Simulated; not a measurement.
# The substitutional impurity Ca_Al in Al2O3 (R-3c) at charge 0, part 2 of 2

One charge state (0) of a substitutional impurity in Al2O3 (R-3c), run in a cell of 80 host atoms with 1 Al taken out and 1 Ca put in.

Plane-wave PAW DFT, PBEsol; relaxation and single points of a defect supercell.

So far: The structure; Relaxation, PBEsol.

## 3. Single point on the relaxed structure

Level of this step: plane-wave PAW DFT, PBEsol; single point of a neutral defect supercell on the structure relaxed with PBEsol; PAW set soft_1.

The relaxed structure is kept and the sampling changed to a 2×2×2 shifted mesh. This run also reports how far each state near the gap is spread, and the spin density at the nuclei.

The sampling is now a 2×2×2 shifted mesh.

The input, q0_M1.point/input.yaml:

```yaml
crystal:
  checkpoint: "../q0_M1.relax.run"
  host: checkpoint
basis:
  ecutwfc: 420
  xc_grid: 2
hamiltonian:
  xc: pbesol
  pseudopotentials: { kind: paw, paw: { folder: soft_1 }, xc_functional: pbe }
kpoints:
  mp_grid: { grid: [2, 2, 2], shift: [0.5, 0.5, 0.5] }
magnetization:
  spin_polarized: true
  initial_magnetization: 1
  spin_locking: { lock_magnetization: hard }
scf:
  occupations: { method: fermi_dirac, width: 0.01 }
  max_iter: 80
output:
  forces: true
  eigenvalues: true
  charged_corrections:
    epsilon: [3.29, 3.29, 3.26]
    static_epsilon: [9.66, 9.66, 11.75]
    defect_position: [0.426023, 0.426023, 0.426023]
  eigenstates: { localisation: true }
  populations: true
  efg: {}
  band_densities: [{ bands: [v1, v1] }, { bands: [c1, c1] }]
  write_density: true
  write_potential: true
  volumetric_format: npy
  elf: true
checkpoint:
  read: "../q0_M1.relax.run"
  write: "../q0_M1.point.run"
  compress: false
  write_wavefunctions: false
  write_every: 100000
```

Run with:

```sh
> dft run input.yaml --threads 4 --pin off --max-ram 7536MiB --backend cpu --events-out ev --progress --plain --runs-dir out
```

Numbers of over 12 decimals in the logs are rounded to 6 here.

Output:

```text
[...]
crystal.checkpoint: the structure is that of <dir>, a `relax` run, at its step 7: its result, under pbesol at a charge of 0 e; 80 atoms read, 0 with a starting moment; crystal.structure_sha256 for this input is
[...]
Crystal: 80 atoms, lattice volume = 684.717 Å³
Basis set: ecut = 420 eV, 13355 PW (Γ), exchange–correlation on 144×144×144 points (8 copies of the dense FFT grid, shifted against one another)
Bands: 276, of which v1, the nominal top of the filled ones, is band 196 counted from 1 (195 counted from 0)
Symmetry: 1 space group operations
[...]
k-points: 4 of 8 (time reversal used)
[...]
Stability of the state it starts from, as read at its close in the collinear treatment: not read negative (Ritz values of 1 − χ₀K, real part plus size of imaginary part, from 0.99 to 1.1, by its mixing steps under no symmetry); [...]
Starting moments: Σ|m| = 1 μB on 80 of 80 sites; this step starts from the density that it was given
[...]
iter 1 solved again at ethr=1.29e-6 eV; its pass at ethr=3.10e-3 eV (dr2=5.02e-3 eV) is discarded
[...]
SCF iter  11: F=-45095.763425 eV  HF=-45095.763425 eV  |F-HF|=1.29e-9  |Δ(HF+E_count)|=   2.58e-9  Δρ=3.92e-7 (↑2.14e-7 ↓3.92e-7)  dr2=2.10e-9  dr2_m=1.49e-10  M=1.000 μB ∫|m|=1.073 μB  ethr=1.77e-12  ⟨swp⟩=6.1  Hψ=8760  notcnv=0
SCF 1 converged in 11 iterations: F = -45095.763425 eV  dr2 = 2.10e-9
[...]
SCF converged after 11 iterations
[...]
Magnetization: 1.0000 μB (196.0000 up, 195.0000 down)
Absolute magnetization: 1.0742 μB (∫|ρ↑−ρ↓|, with the PAW one-centre terms)
[...]
Per-site moments (μB) at R_I (Å): [(-0.000455212, 0.776451), (0.012961, 0.855925), (-6.946525331776952e-5, 0.767650), [... 77 left out ...]
Free energy (F): -45095.763425 eV
[...]
Internal energy: -45095.757551 eV  (E = F + TS)
E sigma→0 (E₀):  -45095.760488 eV
Entropy (-TS):   -0.005874 eV (-0.073 meV/atom)
Fermi energy:    7.889962 (↑ 10.919153, ↓ 7.889962) eV
[...]
--- Forces (eV/Å), atoms counted from 1 ---
  atom   1  Al     0.00177976     0.00117134     0.05417155
  atom   2  Ca     0.00415878     0.00090840    -0.03984677
  [... 15 atoms left out ...]
  atom  18  O     -0.01440555    -0.01920098     0.00713943
  [... 1 atom left out ...]
  atom  20  O     -0.03210068     0.00425878    -0.00427242
  [... 4 atoms left out ...]
  atom  25  O     -0.00942257     0.02154361     0.00676694
  atom  26  O      0.01780178     0.01752344    -0.00149762
  [... 6 atoms left out ...]
  atom  33  Al     0.00457849     0.02036034    -0.01282707
  [... 13 atoms left out ...]
  atom  47  O      0.02141114    -0.00152362     0.00731363
  [... 1 atom left out ...]
  atom  49  O      0.01449907    -0.02549397    -0.00525056
  [... 3 atoms left out ...]
  atom  53  Al    -0.02305791    -0.01164690    -0.01822178
  [... 27 atoms left out ...]
  max |Σ_I F_I| component: 1.60e-5 eV/Å
--- PAW observables at the nuclei: V_zz in 10²¹ V/m², potentials from the cell's mean, atoms counted from 1 ---
  atom   1  Al V_zz =    +0.433374   η = 0.0013   by run symmetry: allowed
            electrostatic potential = -1231.820002 V   contact ρ = 10081.584189 e/Å³   contact ρ_s (e/Å³): all electrons -0.021772, valence -0.022175
  atom   2  Ca V_zz =    +3.291084   η = 0.0165   by run symmetry: allowed
[...]
atom  18  O  V_zz =    -3.884716   η = 0.7672   by run symmetry: allowed
[...]
atom  20  O  V_zz =    +3.189040   η = 0.5188   by run symmetry: allowed
[...]
atom  25  O  V_zz =    -3.930373   η = 0.7602   by run symmetry: allowed
[...]
atom  26  O  V_zz =    +3.148046   η = 0.4837   by run symmetry: allowed
[...]
atom  33  Al V_zz =    +0.619235   η = 0.7722   by run symmetry: allowed
[...]
atom  47  O  V_zz =    -3.921684   η = 0.7621   by run symmetry: allowed
[...]
atom  49  O  V_zz =    +3.201422   η = 0.5369   by run symmetry: allowed
[...]
atom  53  Al V_zz =    +0.613601   η = 0.7839   by run symmetry: allowed
[...]
--- Band table (eV; the first three rows and the last of 8) ---
[...]
[... further k-points left out ...]
--- Löwdin populations: 80 sites ---
  site symbol       q [e]    m [muB]
     0     Al      1.7885    -0.0028
     1     Ca      8.1301     0.0083
  [... 15 atoms left out ...]
    17      O      6.8194     0.0594
  [... 1 atom left out ...]
    19      O      6.8317     0.1197
  [... 4 atoms left out ...]
    24      O      6.8203     0.0577
    25      O      6.8296     0.1239
  [... 6 atoms left out ...]
    32     Al      1.7781    -0.0042
  [... 13 atoms left out ...]
    46      O      6.8201     0.0580
  [... 1 atom left out ...]
    48      O      6.8327     0.1178
  [... 3 atoms left out ...]
    52     Al      1.7781    -0.0042
  [... 27 atoms left out ...]
  spilling = 0.008310 (of n_electrons = 391.000000)
--- Band densities, each state counted as filled ---
  window                                       electrons  max residual (eV)  cut levels
  bands: [v1, v1]                    1.000000 + 1.000000             2.9e-6           0
  bands: [c1, c1]                    1.000000 + 1.000000             3.6e-5           0
```

Wall time 3.3 min (4 threads of Arm Neoverse V1, shared host); peak memory 4 GiB.

In the SCF lines HF is the Harris–Foulkes energy and dr2 the Hartree energy of the density residual, in eV; the loop may stop once dr2 is under the threshold and the program's other checks hold. Hψ counts applications of the Hamiltonian.

Under PBEsol at a 2×2×2 shifted mesh the largest force component on this structure is 0.05 eV/Å.

From eigenstates.tsv, first k-point; energies on the run's zero. The participation number counts the atoms that a state is spread over, of 80; bands count from 0.

```csv
spin,band,energy (eV),occupation,participation,largest share on,share
down,188,7.417,1.00,39.9,O35,0.05
down,189,7.458,1.00,42.0,O59,0.05
down,190,7.482,1.00,25.5,O49,0.09
down,191,7.578,1.00,24.8,O18,0.09
down,192,7.594,1.00,43.1,O47,0.05
down,193,7.721,1.00,15.2,O47,0.13
down,194,7.904,0.20,16.5,O49,0.10
down,195,7.954,0.00,16.6,O26,0.11
down,196,14.075,0.00,78.3,O38,0.02
down,197,15.536,0.00,77.1,O38,0.02
down,198,15.934,0.00,5.3,Ca2,0.42
up,190,7.427,1.00,41.9,O59,0.05
up,191,7.479,1.00,29.8,O47,0.06
up,192,7.551,1.00,44.1,O6,0.04
up,193,7.620,1.00,14.3,O18,0.14
up,194,7.733,1.00,25.2,O47,0.07
up,195,7.774,1.00,21.4,O49,0.08
up,196,14.065,0.00,78.3,O38,0.02
up,197,15.524,0.00,77.1,O38,0.02
up,198,15.923,0.00,5.3,Ca2,0.42
up,199,15.932,0.00,3.8,Ca2,0.50
up,200,15.938,0.00,3.8,Ca2,0.50
```

Löwdin populations of the atoms near the centre, and their excess over far atoms of the same element, which can also hold differences between inequivalent host sites (the log counts sites from 0):

```csv
atom,distance from the centre (Å),electrons,excess
Ca2,0.26,8.130,-
O18,2.08,6.819,0.047
O47,2.09,6.820,0.048
O25,2.09,6.820,0.048
O49,2.16,6.833,0.061
O20,2.17,6.832,0.060
O26,2.17,6.830,0.058
Al1,2.59,1.789,0.045
```

The largest moments in the atoms' spheres: O26 0.10, O20 0.10, O49 0.09, O79 0.08, O76 0.07, O80 0.07 μB.

Contact couplings A = (2/3) μ0 ge μB gN μN ρs / (2S h), for each element's most abundant magnetic isotope:

```csv
atom,isotope,distance from the centre (Å),contact spin density (e/Å³),A (MHz)
Al71,27Al,5.77,-0.0770,-13.3
Al63,27Al,2.84,-0.0344,-5.9
Al53,27Al,2.83,-0.0336,-5.8
Al33,27Al,2.83,-0.0336,-5.8
Al64,27Al,3.54,-0.0326,-5.6
Al34,27Al,3.54,-0.0317,-5.5
Al54,27Al,3.54,-0.0312,-5.4
O26,17O,2.17,0.0535,-4.8
O20,17O,2.17,0.0511,-4.6
O49,17O,2.16,0.0499,-4.5
```

Spin density in the ac plane at fractional y = 0.426, through the centre, with atoms of Ca and O and Al within 0.45 Å of it.

Values in units of 1e-2 e/Å³, 13 rows by 16 columns, each cell a mean:
```
0.0 0.0 0.0 0.0 0.0 0.0 0.0 0.0 0.0 0.0 0.0 0.1 0.0 0.0 0.0 0.0
0.0 0.0 0.0 0.0 0.1 0.0 0.0 0.0 0.0 0.0 0.0 0.0 0.0 0.0 0.0 0.0
0.0 0.0 0.3 0.4 0.0 0.0 0.0 0.0 0.0 0.0 0.0 0.0 0.0 0.0 0.0 0.0
0.1 0.0 0.5 3.0 0.5 0.1 0.0 0.4 0.2 0.1 0.0 0.0 0.0 0.0 0.0 0.3
0.1 0.1 0.0 0.2 3.3 3.4 0.3 0.1 0.2 0.0 0.0 0.0 0.1 0.0 0.0 0.0
0.0 0.0 0.0 0.0 0.2 1.0 0.3 0.0 0.0 0.0 0.0 0.0 0.0 0.0 0.0 0.0
0.0 0.0 0.0 0.0 0.0 0.0 0.6 0.4 0.0 0.0 0.0 0.0 0.0 0.0 0.0 0.0
0.0 0.0 0.0 0.1 0.1 0.0 0.2 1.0 0.4 0.1 0.0 0.1 0.1 0.0 0.0 0.0
0.0 0.0 0.0 0.0 0.0 0.0 0.0 0.1 0.2 0.0 0.0 0.0 0.0 0.0 0.0 0.0
0.0 0.0 0.0 0.0 0.0 0.0 0.0 0.8 0.9 0.1 0.0 0.0 0.0 0.0 0.0 0.0
0.1 0.0 0.0 0.0 0.1 0.1 0.0 0.9 2.3 0.2 0.0 0.1 0.3 0.1 0.0 0.0
0.0 0.0 0.0 0.0 0.1 0.1 0.0 0.1 1.0 0.5 0.0 0.0 0.2 0.1 0.0 0.0
0.0 0.0 0.0 0.0 0.0 0.0 0.0 0.0 0.0 0.0 0.0 0.0 0.0 0.0 0.0 0.0
```
Columns run along a (10.3 Å), rows up along c (10.3 Å). Atoms in or near the plane, at fractional coordinates: Ca at (0.44, 0.44), O at (0.03, 0.22), O at (0.28, 0.13), Al at (0.42, 0.93), O at (0.03, 0.72), O at (0.25, 0.66), Al at (0.93, 0.43), O at (0.53, 0.21), O at (0.78, 0.13), Al at (0.92, 0.93), O at (0.53, 0.72), O at (0.78, 0.62).

ELF of down spins in the ac plane at fractional y = 0.426, through the centre, with atoms of Ca and O and Al within 0.45 Å of it. It is the smooth field of the valence electrons, not physical close to the nuclei.

Ten even steps from '_' (0.01) to '@' (0.85), each cell a mean:
```
----..__..==**++--..________::::..____::++++--::________..
::----..__--##%%**==..______..----::__::**%%##++--________
__::::..__..++%%%%**--..______..::::....==%%%%##==..______
..__________::++**++::..::::..__......__..==####==....--::
++::____..::--::::::..::++##**--..______....::--::..--**##
@@**::__::##%%%%++....--##@@@@##==____..--++==::..::++%%@@
%%@@**..::%%@@@@@@##::--##@@%%@@%%==__::##@@@@%%==..++%%@@
@@@@@@==..**@@%%@@@@++..==%%@@@@@@##::::##@@@@@@%%--..++@@
%%@@@@**::::##@@@@@@##--..==%%@@@@%%==..==%%%%%%@@##::..++
--++++==..__::++##**==::____::++****--....==%%@@@@@@++..__
____....________....::--::______......____..--**@@@@**::__
..______..::::..__..##@@@@##::________..::......--++==....
::::..__::++**==....##@@@@@@%%::____..--**++==::__________
::--::....++%%%%**..--%%@@@@@@##..____--##%%##++--________
__::::..__::##@@%%==..--%%@@@@%%--____..++%%@@##==..______
..__..____..--**##++..__::++##**::______..++####==....--::
++::________....::::..::----::..________....::--::..--**##
@@**::____::++++--....==##%%%%**--____::==++==::__..++%%@@
%%@@##::..++%%@@@@**::--##@@%%@@%%==..--##@@@@%%==..==%%@@
@@@@@@++..==%%@@@@@@**::==%%@@%%@@##::::##@@@@@@%%==..++@@
%%@@@@##::::**@@%%%%%%==..--%%@@@@%%++..==%%%%%%@@##::..==
::++**==..__::**%%@@@@##::__::**####==....==%%@@@@@@++..__
____....______..==%%@@%%==______..::..____..--**@@@@**::__
..______..::::....::====::..__________..::......--++--....
```
Columns run along a (10.3 Å), rows up along c (10.3 Å). Atoms in or near the plane, at fractional coordinates: Ca at (0.44, 0.44), O at (0.03, 0.22), O at (0.28, 0.13), Al at (0.42, 0.93), O at (0.03, 0.72), O at (0.25, 0.66), Al at (0.93, 0.43), O at (0.53, 0.21), O at (0.78, 0.13), Al at (0.92, 0.93), O at (0.53, 0.72), O at (0.78, 0.62).

Valence density in the ac plane at fractional y = 0.426, through the centre, with atoms of Ca and O and Al within 0.45 Å of it. It is the smooth field of the valence electrons, not physical close to the nuclei.

Values in e/Å³, 13 rows by 16 columns, each cell a mean:
```
0.2 0.1 0.1 0.4 0.5 0.2 0.1 0.1 0.2 0.1 0.1 0.4 0.4 0.2 0.1 0.1
0.2 0.2 0.1 0.3 0.6 0.4 0.2 0.1 0.2 0.2 0.1 0.3 0.7 0.4 0.2 0.1
0.4 0.1 0.2 0.3 0.3 0.2 0.3 0.6 0.3 0.1 0.1 0.2 0.2 0.2 0.3 0.7
2.7 0.5 0.3 1.6 1.9 0.4 0.3 1.9 2.7 0.5 0.2 0.6 1.1 0.4 0.3 1.8
1.4 0.9 0.2 0.8 2.7 1.1 0.2 0.4 1.7 1.0 0.2 0.6 3.2 2.2 0.3 0.4
0.1 0.2 0.1 0.1 0.3 0.5 0.4 0.1 0.1 0.2 0.1 0.1 0.6 1.3 0.5 0.1
0.1 0.1 0.2 0.3 0.2 0.8 3.5 2.5 0.3 0.1 0.2 0.3 0.2 0.2 0.2 0.1
0.2 0.2 0.2 0.5 0.6 0.4 2.6 5.1 1.7 0.1 0.1 0.5 0.7 0.3 0.1 0.1
0.2 0.1 0.1 0.2 0.4 0.3 0.2 0.9 0.7 0.1 0.1 0.2 0.4 0.3 0.3 0.3
1.3 0.2 0.1 0.3 0.4 0.2 0.3 1.1 0.9 0.2 0.1 0.3 0.4 0.2 0.4 1.4
2.9 1.0 0.2 0.8 2.6 1.1 0.3 1.3 3.4 1.0 0.2 0.8 2.6 1.1 0.2 1.1
0.4 0.5 0.2 0.3 1.8 2.2 0.4 0.2 0.7 0.7 0.2 0.3 1.9 2.2 0.4 0.1
0.1 0.1 0.1 0.2 0.2 0.4 0.3 0.1 0.1 0.1 0.1 0.1 0.2 0.4 0.3 0.1
```
Columns run along a (10.3 Å), rows up along c (10.3 Å). Atoms in or near the plane, at fractional coordinates: Ca at (0.44, 0.44), O at (0.03, 0.22), O at (0.28, 0.13), Al at (0.42, 0.93), O at (0.03, 0.72), O at (0.25, 0.66), Al at (0.93, 0.43), O at (0.53, 0.21), O at (0.78, 0.13), Al at (0.92, 0.93), O at (0.53, 0.72), O at (0.78, 0.62).

From the caveats of place-levels on the PBEsol run of this state at a 2×2×2 shifted mesh, each cut to its opening words:

- charge 0 (1 μB): its alignment with the host at atomic sites is doubtful: the mean over the far sites moves by -0.0662 eV from their farther parts to their nearer, more than [...]
- charge 0 (1 μB): its displacements don't fall off away from the defect: farther atoms stand 0.015 Å off the host's places

## 4. Results

```yaml
charge: 0
total_moment: 1.00 μB, locked in the input
energy_gained_in_the_first_finished_relaxation_of_this_state_as_set_up: 5.88 eV, from the randomly displaced start
largest_displacement_from_the_ideal_sites: 0.32 Å
neighbours_of_ca2: O 2.07, O 2.07, O 2.08, O 2.27, O 2.27, O 2.27 Å
move_of_ca2_off_its_site: 0.26 Å
states_at_the_filling_edge: filled in part
largest_moment_in_an_atom_s_sphere: 0.10 μB on O26; 2 others come within a tenth of that
```

What this shows: At charge 0 the cell relaxes by 5.88 eV from its start (a figure that depends in part on that start) in its first finished relaxation; after the last one (PBEsol) atoms stand up to 0.32 Å from the ideal sites. place-levels (PBEsol) holds charge 0 at 1 μB, and puts (+1/0) at 0.02 eV and (0/−1) at 0.54 eV above the valence top, with a gap of 6.04 eV. The energy fell by 5.882 eV from the randomly displaced start; against the sites as typed, O26 ends farthest off, by 0.32 Å, once the mean shift is taken out. Under PBEsol at a 2×2×2 shifted mesh, some levels at the filling edge are filled in part, under a smearing of 0.01 eV. What this leaves open: PBEsol makes the gap too small and tends to spread out bound carriers.

[Logs are printed without paths, hosts, clocks, repeated set-up lines and the standing remarks that a program may print on its own settings, such as how far it seeks lower states.]

[Hosts, paths, dates, database ids (printed as entryN), source tags and the programs' standing remarks are cut or masked in the printed files.]

[A defect's name tells the site on which it was built; relaxed atoms can leave that site.]

[For some hosts the program warned that the k-mesh of the response run may be too coarse for force constants and the static dielectric constant; such warnings are not shown here.]
